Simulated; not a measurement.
**V_O (site 2) in NbInO4 (P2/c), charge +1**

Aim: the structure, spin and electronic states of V_O (site 2) in NbInO4 (P2/c) with charge +1. The model is a cell of 24 host atoms with 1 O taken out.

Program: an electronic-structure code. Level of theory: plane-wave PAW DFT, PBEsol; relaxation and single points of a defect supercell at fixed charge in a uniform background. Results are calculated unless marked as measured.

### 1. Starting point

The cell holds 23 atoms: 4 Nb, 4 In and 15 O. Its edges and angles: a = 7.749 Å, b = 7.007 Å, c = 7.557 Å, α = 64.2°, β = 55.5°, γ = 61.4°. It derives from NbInO4 (space group P2/c). Nearest the centre at fractional (0.130, 0.771, 0.489): Nb1 at 1.88 Å, In7 at 2.15 Å, In6 at 2.24 Å, O22 at 2.81 Å, O14 at 2.82 Å, O12 at 2.88 Å, O16 at 2.88 Å, O10 at 2.92 Å. The cell carries charge +1.

Known beforehand: the electronic dielectric constant, principal values (5.11, 5.33, 5.60), and the static one, principal values (17.26, 18.81, 26.69), from a response run on this crystal (DFPT, PBEsol) at that run's own cell.

The cell's shortest repeat is 7.0 Å.

Spin is on, and the cell's moment is fixed at 1 μB.

### 2. Geometry, PBEsol

Each atom starts 0.05 Å or so off its site in a random direction. Forces are taken at one point at (¼, ¼, ¼). The cell holds 1 electron fewer than the neutral one, with a uniform background that keeps it neutral on the whole. The electron count is odd, so at least one spin is unpaired; this run locks the moment at 1 μB.

Contents of qp1_M1.relax/input.yaml:

```yaml
crystal:
  lattice:
    - [-0.08358643, 5.79628441, 5.14261043]
    - [4.76602246, 0.0, 5.13678082]
    - [4.84960888, 5.79628441, -0.00582962]
  atoms:
    - { symbol: Nb, position: [0.28665504, 0.46334496, 0.53665504] }
    - { symbol: Nb, position: [0.78665504, 0.96334496, 0.03665504] }
    - { symbol: Nb, position: [0.21334496, 0.03665504, 0.96334496] }
    - { symbol: Nb, position: [0.71334496, 0.53665504, 0.46334496] }
    - { symbol: In, position: [0.28468188, 0.46531812, 0.03468188] }
    - { symbol: In, position: [0.78468188, 0.96531812, 0.53468188] }
    - { symbol: In, position: [0.21531812, 0.03468188, 0.46531812] }
    - { symbol: In, position: [0.71531812, 0.53468188, 0.96531812] }
    - { symbol: O, position: [0.26101039, 0.13982246, 0.1197283] }
    - { symbol: O, position: [0.76101039, 0.63982246, 0.6197283] }
    - { symbol: O, position: [0.3697283, 0.72943886, 0.01101039] }
    - { symbol: O, position: [0.8697283, 0.22943886, 0.51101039] }
    - { symbol: O, position: [0.23898961, 0.36017754, 0.3802717] }
    - { symbol: O, position: [0.73898961, 0.86017754, 0.8802717] }
    - { symbol: O, position: [0.6302717, 0.27056114, 0.98898961] }
    - { symbol: O, position: [0.06065518, 0.37698403, 0.83740656] }
    - { symbol: O, position: [0.56065518, 0.87698403, 0.33740656] }
    - { symbol: O, position: [0.08740656, 0.97495424, 0.81065518] }
    - { symbol: O, position: [0.58740656, 0.47495424, 0.31065518] }
    - { symbol: O, position: [0.43934482, 0.12301597, 0.66259344] }
    - { symbol: O, position: [0.93934482, 0.62301597, 0.16259344] }
    - { symbol: O, position: [0.41259344, 0.52504576, 0.68934482] }
    - { symbol: O, position: [0.91259344, 0.02504576, 0.18934482] }
  host:
    repeats: [1, 1, 1]
    atoms:
      - { symbol: Nb, position: [0.28665504, 0.46334496, 0.53665504] }
      - { symbol: Nb, position: [0.78665504, 0.96334496, 0.03665504] }
      # ... 22 more atoms of the perfect host
total_charge: 1
basis:
  ecutwfc: 420
  xc_grid: 2
hamiltonian:
  xc: pbesol
  pseudopotentials: { kind: paw, paw: { folder: soft_1 }, xc_functional: pbe }
kpoints:
  mp_grid: { grid: [1, 1, 1], shift: [0.25, 0.25, 0.25] }
magnetization:
  spin_polarized: true
  initial_magnetization: 1
  spin_locking: { lock_magnetization: hard }
scf:
  occupations: { method: fixed }
  max_iter: 100
output:
  forces: true
  charged_corrections:
    epsilon: [[5.36, 0.0, 0.09], [0.0, 5.11, 0.0], [0.09, 0.0, 5.57]]
    static_epsilon: [[21.05, 0.0, 3.55], [0.0, 17.26, 0.0], [3.55, 0.0, 24.45]]
    defect_position: [0.130272, 0.770561, 0.48899]
relax:
  f_tol: 0.02
  max_steps: 80
  random_displacement: { amplitude: 0.05, seed: 8895 }
checkpoint:
  write: "../qp1_M1.relax.run"
  compress: false
  write_wavefunctions: true
  write_every: 100000
```

Command:

```sh
$ dft run input.yaml --threads 4 --pin off --max-ram 15073MiB --backend cpu --events-out ev --progress --plain --runs-dir out
```

Numbers of over 12 decimals in the logs are rounded to 6 here.

The program printed:

```text
[... repeated set-up lines and file paths are left out, and long positions are rounded to six places ...]
Engine: dft, aarch64-unknown-linux-gnu
Pseudopotentials: kind: paw
Pseudopotential: Nb, paw, valence charge 13, recommended cutoff 420 eV (normal), soft_1/Nb.paw
Pseudopotential: In, paw, valence charge 13, recommended cutoff 420 eV (normal), soft_1/In.paw
Pseudopotential: O, paw, valence charge 6, recommended cutoff 420 eV (normal), soft_1/O.paw
Functional definition: PBEsol
  exchange = pbesol_x
  correlation = pbesol_c
Crystal: 23 atoms, lattice volume = 289.109 Å³
Basis set: ecut = 420 eV, 5665 PW (Γ), exchange–correlation on 108×96×108 points (8 copies of the dense FFT grid, shifted against one another)
Bands: 120, of which v1, the nominal top of the filled ones, is band 97 counted from 1 (96 counted from 0)
Symmetry: 1 space group operations
k-points: 1
Non-local potential: Nb, projectors of the file, l = 0: 3, l = 1: 2, l = 2: 2, l = 3: 1
Non-local potential: In, projectors of the file, l = 0: 2, l = 1: 2, l = 2: 2, l = 3: 1
Non-local potential: O, projectors of the file, l = 0: 2, l = 1: 2, l = 2: 1
PAW form: soft (Blöchl's): semilocal exchange-correlation on the pseudo side does not see the compensation charge
PAW frozen core: Nb, regenerated for the run's functional, and the local potential with it (the file was generated under x = pbe(κ = 0.804, μ = 0.219515), c = pbe(β = 0.066725))
PAW frozen core: In, regenerated for the run's functional, and the local potential with it (the file was generated under x = pbe(κ = 0.804, μ = 0.219515), c = pbe(β = 0.066725))
PAW frozen core: O, regenerated for the run's functional, and the local potential with it (the file was generated under x = pbe(κ = 0.804, μ = 0.219515), c = pbe(β = 0.066725))
PAW one-centre angular grid: Nb, 590 points (default); XC on 64 Gauss nodes
PAW one-centre angular grid: In, 590 points (default); XC on 64 Gauss nodes
PAW one-centre angular grid: O, 110 points (default); XC on 64 Gauss nodes
Initial density: superposition of atomic densities (chi_scale 0.1, normalization cell, long waves kept (reshape's long-wave potential 0.11 eV rms))
Starting moments: Σ|m| = 1 μB on 23 of 23 sites
Initial wavefunctions: pseudopotential atomic-orbital guess
Functional: x = pbesol(κ = 0.804, μ = 0.123457), c = pbesol(β = 0.046)
SCF iter   1: F=—  HF=-48522.850658 eV  |F-HF|=—  |Δ(HF+E_count)|=         —  Δρ=4.36e-2 (↑4.11e-2 ↓4.36e-2)  dr2=2.05e1  dr2_m=5.96e-2  M=1.000 μB ∫|m|=1.025 μB  β_m=0.30  ethr=3.10e-3  ⟨swp⟩=4.0  Hψ=692  notcnv=0  defer=42
preconditioner: auto → Resta (q_TF=auto, 2.551 Å⁻¹)  ε∞=5.0  [insulator: Δε(μ)=1.542 eV  Ē_g=13.819 eV  n_scr=78 (ndim 8)  ℏωp=27.7 eV  f_vac=0.000  ε∞_Penn≈5.0]
spin=Collinear: Resta preconditioning applied to the charge; magnetization (m = ρ↑ − ρ↓) channel mixes plain (no charge-response kernel on spin).
SCF iter   2: F=—  HF=-48519.515222 eV  |F-HF|=—  |Δ(HF+E_count)|=    3.34e0  Δρ=2.60e-2 (↑2.44e-2 ↓2.60e-2)  dr2=5.22e0  dr2_m=3.19e-2  M=1.000 μB ∫|m|=1.027 μB  β_m=0.43  ethr=3.10e-3  ⟨swp⟩=2.0  Hψ=347  notcnv=0  defer=37
SCF iter   3: F=—  HF=-48518.480066 eV  |F-HF|=—  |Δ(HF+E_count)|=    1.04e0  Δρ=1.09e-2 (↑1.04e-2 ↓1.09e-2)  dr2=7.92e-1  dr2_m=8.73e-3  M=1.000 μB ∫|m|=1.036 μB  β_m=0.59  ethr=2.70e-3  ⟨swp⟩=2.0  Hψ=339  notcnv=0  defer=42
SCF iter   4: F=—  HF=-48518.354423 eV  |F-HF|=—  |Δ(HF+E_count)|=   1.26e-1  Δρ=2.25e-3 (↑2.25e-3 ↓2.12e-3)  dr2=4.99e-2  dr2_m=5.62e-4  M=1.000 μB ∫|m|=1.064 μB  β_m=0.63  ethr=4.10e-4  ⟨swp⟩=3.0  Hψ=397  notcnv=0  defer=43
SCF iter   5: F=—  HF=-48518.365466 eV  |F-HF|=—  |Δ(HF+E_count)|=   1.10e-2  Δρ=1.37e-3 (↑1.28e-3 ↓1.37e-3)  dr2=1.90e-2  dr2_m=1.10e-4  M=1.000 μB ∫|m|=1.073 μB  β_m=0.62  ethr=2.59e-5  ⟨swp⟩=2.5  Hψ=365  notcnv=0  defer=43
SCF iter   6: F=—  HF=-48518.367282 eV  |F-HF|=—  |Δ(HF+E_count)|=   1.82e-3  Δρ=5.34e-4 (↑5.34e-4 ↓4.70e-4)  dr2=3.03e-3  dr2_m=4.00e-5  M=1.000 μB ∫|m|=1.077 μB  β_m=0.74  ethr=9.86e-6  ⟨swp⟩=2.0  Hψ=351  notcnv=0  defer=43
SCF iter   7: F=—  HF=-48518.368753 eV  |F-HF|=—  |Δ(HF+E_count)|=   1.47e-3  Δρ=1.72e-4 (↑1.72e-4 ↓1.70e-4)  dr2=3.64e-4  dr2_m=2.35e-6  M=1.000 μB ∫|m|=1.080 μB  β_m=0.74  ethr=1.57e-6  ⟨swp⟩=2.0  Hψ=333  notcnv=0  defer=43
SCF iter   8: F=—  HF=-48518.368908 eV  |F-HF|=—  |Δ(HF+E_count)|=   1.55e-4  Δρ=9.83e-5 (↑9.79e-5 ↓9.83e-5)  dr2=1.04e-4  dr2_m=3.71e-7  M=1.000 μB ∫|m|=1.081 μB  β_m=0.71  ethr=1.89e-7  ⟨swp⟩=2.0  Hψ=364  notcnv=0  defer=43
SCF iter   9: F=—  HF=-48518.368932 eV  |F-HF|=—  |Δ(HF+E_count)|=   2.43e-5  Δρ=3.09e-5 (↑2.93e-5 ↓3.09e-5)  dr2=1.14e-5  dr2_m=4.74e-8  M=1.000 μB ∫|m|=1.081 μB  β_m=0.73  ethr=5.38e-8  ⟨swp⟩=2.0  Hψ=347  notcnv=0  defer=43
SCF iter  10: F=-48518.368940 eV  HF=-48518.368939 eV  |F-HF|=4.69e-7  |Δ(HF+E_count)|=   7.57e-6  Δρ=1.19e-5 (↑1.12e-5 ↓1.19e-5)  dr2=1.58e-6  dr2_m=1.26e-8  M=1.000 μB ∫|m|=1.081 μB  ethr=5.18e-9  ⟨swp⟩=3.5  Hψ=625  notcnv=0
SCF 1 converged in 10 iterations: F = -48518.368940 eV  dr2 = 1.58e-6
  greatest PAW one-centre occupation: 0.998 electrons in one spin orbital (limit 2), on the Nb atom at site 2 (counted from 0), in its partial waves of l = 0
relax step   1: F+E_penalty+E_count = -48518.36893993 eV  Δ(F+E_penalty+E_count) = +0.000e0 eV  max|allowed force component| = 2.332e0 eV/Å  Δτ_max = 0.0000 Å  (10 SCF iters, dr2 threshold 1.00e-5 eV, accepted)
[... the SCF cycles and remarks between the steps are left out from here to the last step ...]
relax step   2: F+E_penalty+E_count = -48518.99511199 eV  Δ(F+E_penalty+E_count) = -6.262e-1 eV  max|allowed force component| = 1.090e0 eV/Å  Δτ_max = 0.1280 Å  (7 SCF iters, dr2 threshold 1.00e-4 eV, accepted)
relax step   3: F+E_penalty+E_count = -48519.19838407 eV  Δ(F+E_penalty+E_count) = -2.033e-1 eV  max|allowed force component| = 6.506e-1 eV/Å  Δτ_max = 0.2000 Å  (7 SCF iters, dr2 threshold 7.42e-5 eV, accepted)
relax step   4: F+E_penalty+E_count = -48519.29212148 eV  Δ(F+E_penalty+E_count) = -9.374e-2 eV  max|allowed force component| = 2.819e-1 eV/Å  Δτ_max = 0.0690 Å  (5 SCF iters, dr2 threshold 9.24e-5 eV, accepted)
relax step   5: F+E_penalty+E_count = -48519.31886294 eV  Δ(F+E_penalty+E_count) = -2.674e-2 eV  max|allowed force component| = 2.172e-1 eV/Å  Δτ_max = 0.0359 Å  (6 SCF iters, dr2 threshold 1.49e-5 eV, accepted)
relax step   6: F+E_penalty+E_count = -48519.31539074 eV  Δ(F+E_penalty+E_count) = +3.472e-3 eV  max|allowed force component| = 2.984e-1 eV/Å  Δτ_max = 0.0658 Å  (7 SCF iters, dr2 threshold 8.86e-6 eV, rejected (line search))
relax step   7: F+E_penalty+E_count = -48519.33097012 eV  Δ(F+E_penalty+E_count) = -1.211e-2 eV  max|allowed force component| = 5.501e-2 eV/Å  Δτ_max = 0.0322 Å  (9 SCF iters, accepted)
relax step   8: F+E_penalty+E_count = -48519.32219824 eV  Δ(F+E_penalty+E_count) = +8.772e-3 eV  max|allowed force component| = 1.763e-1 eV/Å  Δτ_max = 0.0621 Å  (9 SCF iters, rejected (line search))
relax step   9: F+E_penalty+E_count = -48519.33161331 eV  Δ(F+E_penalty+E_count) = -6.432e-4 eV  max|allowed force component| = 1.034e-1 eV/Å  Δτ_max = 0.0311 Å  (9 SCF iters, accepted)
relax step  10: F+E_penalty+E_count = -48519.33347053 eV  Δ(F+E_penalty+E_count) = -1.857e-3 eV  max|allowed force component| = 1.706e-2 eV/Å  Δτ_max = 0.0137 Å  (6 SCF iters, dr2 threshold 6.85e-7 eV, accepted)
iter 1 solved again at ethr=1.68e-10 eV; its pass at ethr=3.10e-3 eV (dr2=3.24e-7 eV) is discarded
SCF iter   1: F=—  HF=-48519.333471 eV  |F-HF|=—  |Δ(HF+E_count)|=         —  Δρ=5.46e-6 (↑5.46e-6 ↓5.42e-6)  dr2=3.24e-7  dr2_m=9.25e-10  M=1.000 μB ∫|m|=1.051 μB  β_m=0.30  ethr=1.68e-10  ⟨swp⟩=1.0  Hψ=600  notcnv=0  defer=34
SCF iter   2: F=—  HF=-48519.333471 eV  |F-HF|=—  |Δ(HF+E_count)|=   2.02e-8  Δρ=3.45e-6 (↑3.40e-6 ↓3.45e-6)  dr2=1.43e-7  dr2_m=5.51e-10  M=1.000 μB ∫|m|=1.051 μB  β_m=0.51  ethr=1.68e-10  ⟨swp⟩=2.0  Hψ=342  notcnv=0  defer=34
SCF iter   3: F=-48519.333471 eV  HF=-48519.333471 eV  |F-HF|=5.59e-9  |Δ(HF+E_count)|=   5.40e-8  Δρ=1.76e-6 (↑1.75e-6 ↓1.76e-6)  dr2=4.86e-8  dr2_m=9.82e-11  M=1.000 μB ∫|m|=1.051 μB  ethr=5.18e-11  ⟨swp⟩=3.0  Hψ=587  notcnv=0
SCF 11 converged in 3 iterations: F = -48519.333471 eV  dr2 = 4.86e-8
relax step  11: F+E_penalty+E_count = -48519.33347064 eV  Δ(F+E_penalty+E_count) = -1.082e-7 eV  max|allowed force component| = 1.707e-2 eV/Å  Δτ_max = 0.0000 Å  (3 SCF iters, accepted)
NSCF: frozen V_eff on 1 k-points
the band table was solved once a step of the walk had ended and its energy, with any forces and stress, was formed, with the checks that follow a solve (1169 applications of the Hamiltonian). They found nothing against the state; [...]
SCF converged after 3 iterations
Magnetization: 1.0000 μB (97.0000 up, 96.0000 down)
Absolute magnetization: 1.0576 μB (∫|ρ↑−ρ↓|, with the PAW one-centre terms)
Spin contamination: 0.0017 ħ² per cell (⟨S²⟩ above its minimum at these occupations)
Per-site moments (μB) at R_I (Å): [(0.022162, 0.763472), (0.00182222, 0.773499), (0.00632069, 0.766837), [... 20 left out ...]
Free energy (F): -48519.333471 eV
Harris-Foulkes:  -48519.333471 eV  (|F-HF|=5.59e-9)
Internal energy: -48519.333471 eV  (E = F + TS)
E sigma→0 (E₀):  -48519.333471 eV
Fermi energy:    10.475246 (↑ 10.475246, ↓ 8.313033) eV
--- Per-component energies (eV) ---
  E_band       = -706.121364
  E_kinetic    = 4873.927884
  E_local      = -12657.078355  (includes V_loc(G=0)·N_el)
  E_nonlocal   = 2474.616815
  E_hartree    = 4670.539180
  E_xc         = -2266.567216
  E_vxc        = -2495.830410  (∫ρ·V_xc dr)
  E_paw        = -31018.123304  (= ΣΔE_a)
  E_vpaw       = -2242.848015  (= ΣTr[D̂ρ^β])
  E_aug_tail   = 0.011795  (compensation charges beyond the density's cutoff)
  E_ewald      = -14598.888040
  E_core_change = 2.227771  (= ΣΔE_core)
  E_smearing   = -0.000000  (= −TS)
  E_closure    = -0.000000  (closes the sum)
  E_deformation_potential = 17.377629  (in the stress; not in F)
  Σ components = -48519.333471   (vs F -48519.333471, Δ=0.00e0)
--- Forces (eV/Å), atoms counted from 1 ---
  atom   1  Nb     0.01608876     0.01121794    -0.01405310
  atom   2  Nb     0.00015052    -0.01157245    -0.00225190
  atom   3  Nb    -0.00046358    -0.00934373     0.00597973
  atom   4  Nb     0.01706634     0.00548518     0.00005094
  atom   5  In    -0.00378537     0.01119133     0.00347419
  atom   6  In     0.00275277     0.00130680    -0.01103204
  atom   7  In     0.00120445    -0.00612518    -0.00502612
  atom   8  In    -0.00582650     0.00161430     0.01065881
  atom   9  O     -0.00128823    -0.00108260     0.00854168
  atom  10  O     -0.00179603    -0.00223834    -0.00811860
  atom  11  O     -0.00121233     0.00351635    -0.00788868
  atom  12  O     -0.01183806    -0.00069145     0.01209958
  atom  13  O     -0.00251611    -0.00656168     0.00100782
  atom  14  O     -0.00363087     0.00275956    -0.00133800
  atom  15  O      0.00551897     0.00162169    -0.00076482
  atom  16  O     -0.00365080    -0.00893139     0.00546004
  atom  17  O     -0.00086655     0.00235957    -0.00472986
  atom  18  O      0.00197337     0.00937306     0.00387609
  atom  19  O     -0.00456606     0.00613863     0.00113583
  atom  20  O      0.00163269    -0.00358489     0.00130886
  atom  21  O     -0.00257417     0.00296621     0.00201647
  atom  22  O      0.00137186     0.00240465     0.00105997
  atom  23  O     -0.00377511    -0.01184318    -0.00142729
  max |Σ_I F_I| component: 3.96e-5 eV/Å
--- Charged-cell corrections in eV (Makov–Payne, q = +1.000 e, ε = [[21.050, 0.000, 3.550], [0.000, 17.260, 0.000], [3.550, 0.000, 24.450]]) ---
  F (periodic)     = -48519.333471  (uncorrected; the corrections below are reported, never added to it)
  E_corr1          = +0.151674  (monopole, q²α_M/2ε̄L, of the cell on which ε is isotropic)
  F Makov-Payne    = -48519.181797  (F + E_corr1; no measured alignment; for a localised charge, not one spread in a band: unchecked)
  no potential alignment in this run, which stands beside a crystal: run the host's input off dft write-host-input, and read the two finished runs by dft place-levels (neither reads a slab, a wire or a sheet, whose cell leaves a vacuum)
--- Band table (eV) ---
  k-point 0 ↑: bands = ["-45.8094", "-45.7472", "-45.6218", "-45.5355", [... 112 left out ...] "16.2765", "16.5431", "16.7174", "17.0746"]
  k-point 0 ↓: bands = ["-45.7779", "-45.7372", "-45.6190", "-45.5095", [... 112 left out ...] "16.3786", "16.5921", "16.7616", "17.1424"]
--- Relaxed structure (11 steps of the walk, 9 accepted, 0 SCFs on fresh bases) ---
  F+E_penalty+E_count = -48519.33347064 eV   max|allowed force component| = 1.707e-2 eV/Å
  atoms:
    - { symbol: Nb, position: [0.317236, 0.406996, 0.540544] }
    - { symbol: Nb, position: [0.775770, 0.967399, 0.035070] }
    - { symbol: Nb, position: [0.203850, 0.027998, 0.978782] }
    - { symbol: Nb, position: [0.718668, 0.541123, 0.463334] }
    - { symbol: In, position: [0.279542, 0.467480, 0.027135] }
    - { symbol: In, position: [0.795731, 0.956907, 0.536204] }
    - { symbol: In, position: [0.212847, 0.020997, 0.469571] }
    - { symbol: In, position: [0.719766, 0.528899, 0.963349] }
    - { symbol: O, position: [0.266115, 0.132379, 0.121229] }
    - { symbol: O, position: [0.778215, 0.633503, 0.618884] }
    - { symbol: O, position: [0.363029, 0.726057, 0.020873] }
    - { symbol: O, position: [0.856314, 0.230384, 0.520779] }
    - { symbol: O, position: [0.230357, 0.364575, 0.380745] }
    - { symbol: O, position: [0.736081, 0.857243, 0.878179] }
    - { symbol: O, position: [0.626611, 0.274647, 0.984069] }
    - { symbol: O, position: [0.072856, 0.386947, 0.841057] }
    - { symbol: O, position: [0.565827, 0.884632, 0.344953] }
    - { symbol: O, position: [0.079387, 0.979303, 0.819248] }
    - { symbol: O, position: [0.580123, 0.486403, 0.310058] }
    - { symbol: O, position: [0.446471, 0.108820, 0.656130] }
    - { symbol: O, position: [0.931223, 0.623144, 0.158741] }
    - { symbol: O, position: [0.404659, 0.546645, 0.675192] }
    - { symbol: O, position: [0.907475, 0.029702, 0.193397] }
```

The job ended after 35 s (4 threads of Arm Neoverse V1, shared host; peak memory 0.75 GiB).

Relaxation path:

| step | energy less that of the first step (eV) | largest force component (eV/Å) |
| --- | --- | --- |
| 1 | 0.0000 | 2.3318 |
| 2 | -0.6262 | 1.0897 |
| 3 | -0.8294 | 0.6506 |
| 4 | -0.9232 | 0.2819 |
| 5 | -0.9499 | 0.2172 |
| 6 | -0.9465 | 0.2984 |
| 7 | -0.9620 | 0.0550 |
| 8 | -0.9533 | 0.1763 |
| 9 | -0.9627 | 0.1034 |
| 10 | -0.9645 | 0.0171 |
| 11 | -0.9645 | 0.0171 |

Relaxation steps 6, 8 were tried and not accepted.

The atoms that moved most (Å, from the sites as typed, ahead of the random displacement, the mean shift of all atoms taken out):

| atom | dx | dy | dz | length |
| --- | --- | --- | --- | --- |
| Nb1 | -0.248 | 0.194 | -0.121 | 0.337 |
| O16 | 0.068 | 0.086 | 0.125 | 0.166 |
| O22 | 0.039 | -0.134 | 0.081 | 0.162 |
| O17 | 0.077 | 0.067 | 0.077 | 0.128 |
| O10 | -0.031 | 0.089 | 0.067 | 0.115 |
| O20 | -0.095 | -0.002 | -0.025 | 0.099 |
| Nb3 | 0.039 | 0.028 | -0.082 | 0.095 |
| Nb2 | 0.017 | -0.079 | -0.024 | 0.084 |

Final coordinates:

```xyz
23
Lattice="-0.0836 5.7963 5.1426 4.7660 0.0000 5.1368 4.8496 5.7963 -0.0058" Properties=species:S:1:pos:R:3 pbc="T T T"
Nb    4.5347    4.9719    3.7189
Nb    4.7159    4.6999    8.9586
Nb    4.8631    6.8549    1.1864
Nb    4.7659    6.8512    6.4728
In    2.3363    1.7776    3.8388
In    7.0945    7.7203    9.0044
In    2.3595    3.9555    1.1997
In    7.1324    9.7558    6.4127
O     1.1966    2.2452    2.0478
O     5.9556    8.0980    7.2526
O     3.5313    2.2252    5.5964
O     3.5520    7.9820    5.5841
O     3.5648    3.5421    3.0552
O     8.2829    9.3567    8.1837
O     6.0289    9.3360    4.6275
O     5.9169    5.2973    2.3574
O     5.8418    5.2791    7.4520
O     8.6338    5.2087    5.4339
O     3.7734    5.1597    5.4801
O     3.6633    6.3910    2.8512
O     3.6619    6.3177    7.9889
O     5.8459    6.2591    4.8851
O     1.0036    6.3810    4.8182
```

The largest force component ends at 0.0171 eV/Å, within the tolerance of 0.02 eV/Å. The energy fell by 0.96 eV, counted from the randomly displaced start.

Neighbours of the ideal centre at the end:

| atom | distance (Å) |
| --- | --- |
| In7 | 2.063 |
| In6 | 2.160 |
| Nb1 | 2.231 |
| O22 | 2.689 |
| O14 | 2.821 |
| O10 | 2.826 |
| O16 | 2.841 |
| O19 | 2.881 |
| O9 | 2.892 |
| O12 | 2.914 |
| O13 | 2.926 |

(Part 1 of 2 ends here.)

[Logs are printed without paths, hosts, clocks, repeated set-up lines and the standing remarks that a program may print on its own settings, such as how far it seeks lower states.]

[Hosts, paths, dates, database ids (printed as entryN), source tags and the programs' standing remarks are cut or masked in the printed files.]

[A defect's name tells the site on which it was built; relaxed atoms can leave that site.]

[For some hosts the program warned that the k-mesh of the response run may be too coarse for force constants and the static dielectric constant; such warnings are not shown here.]
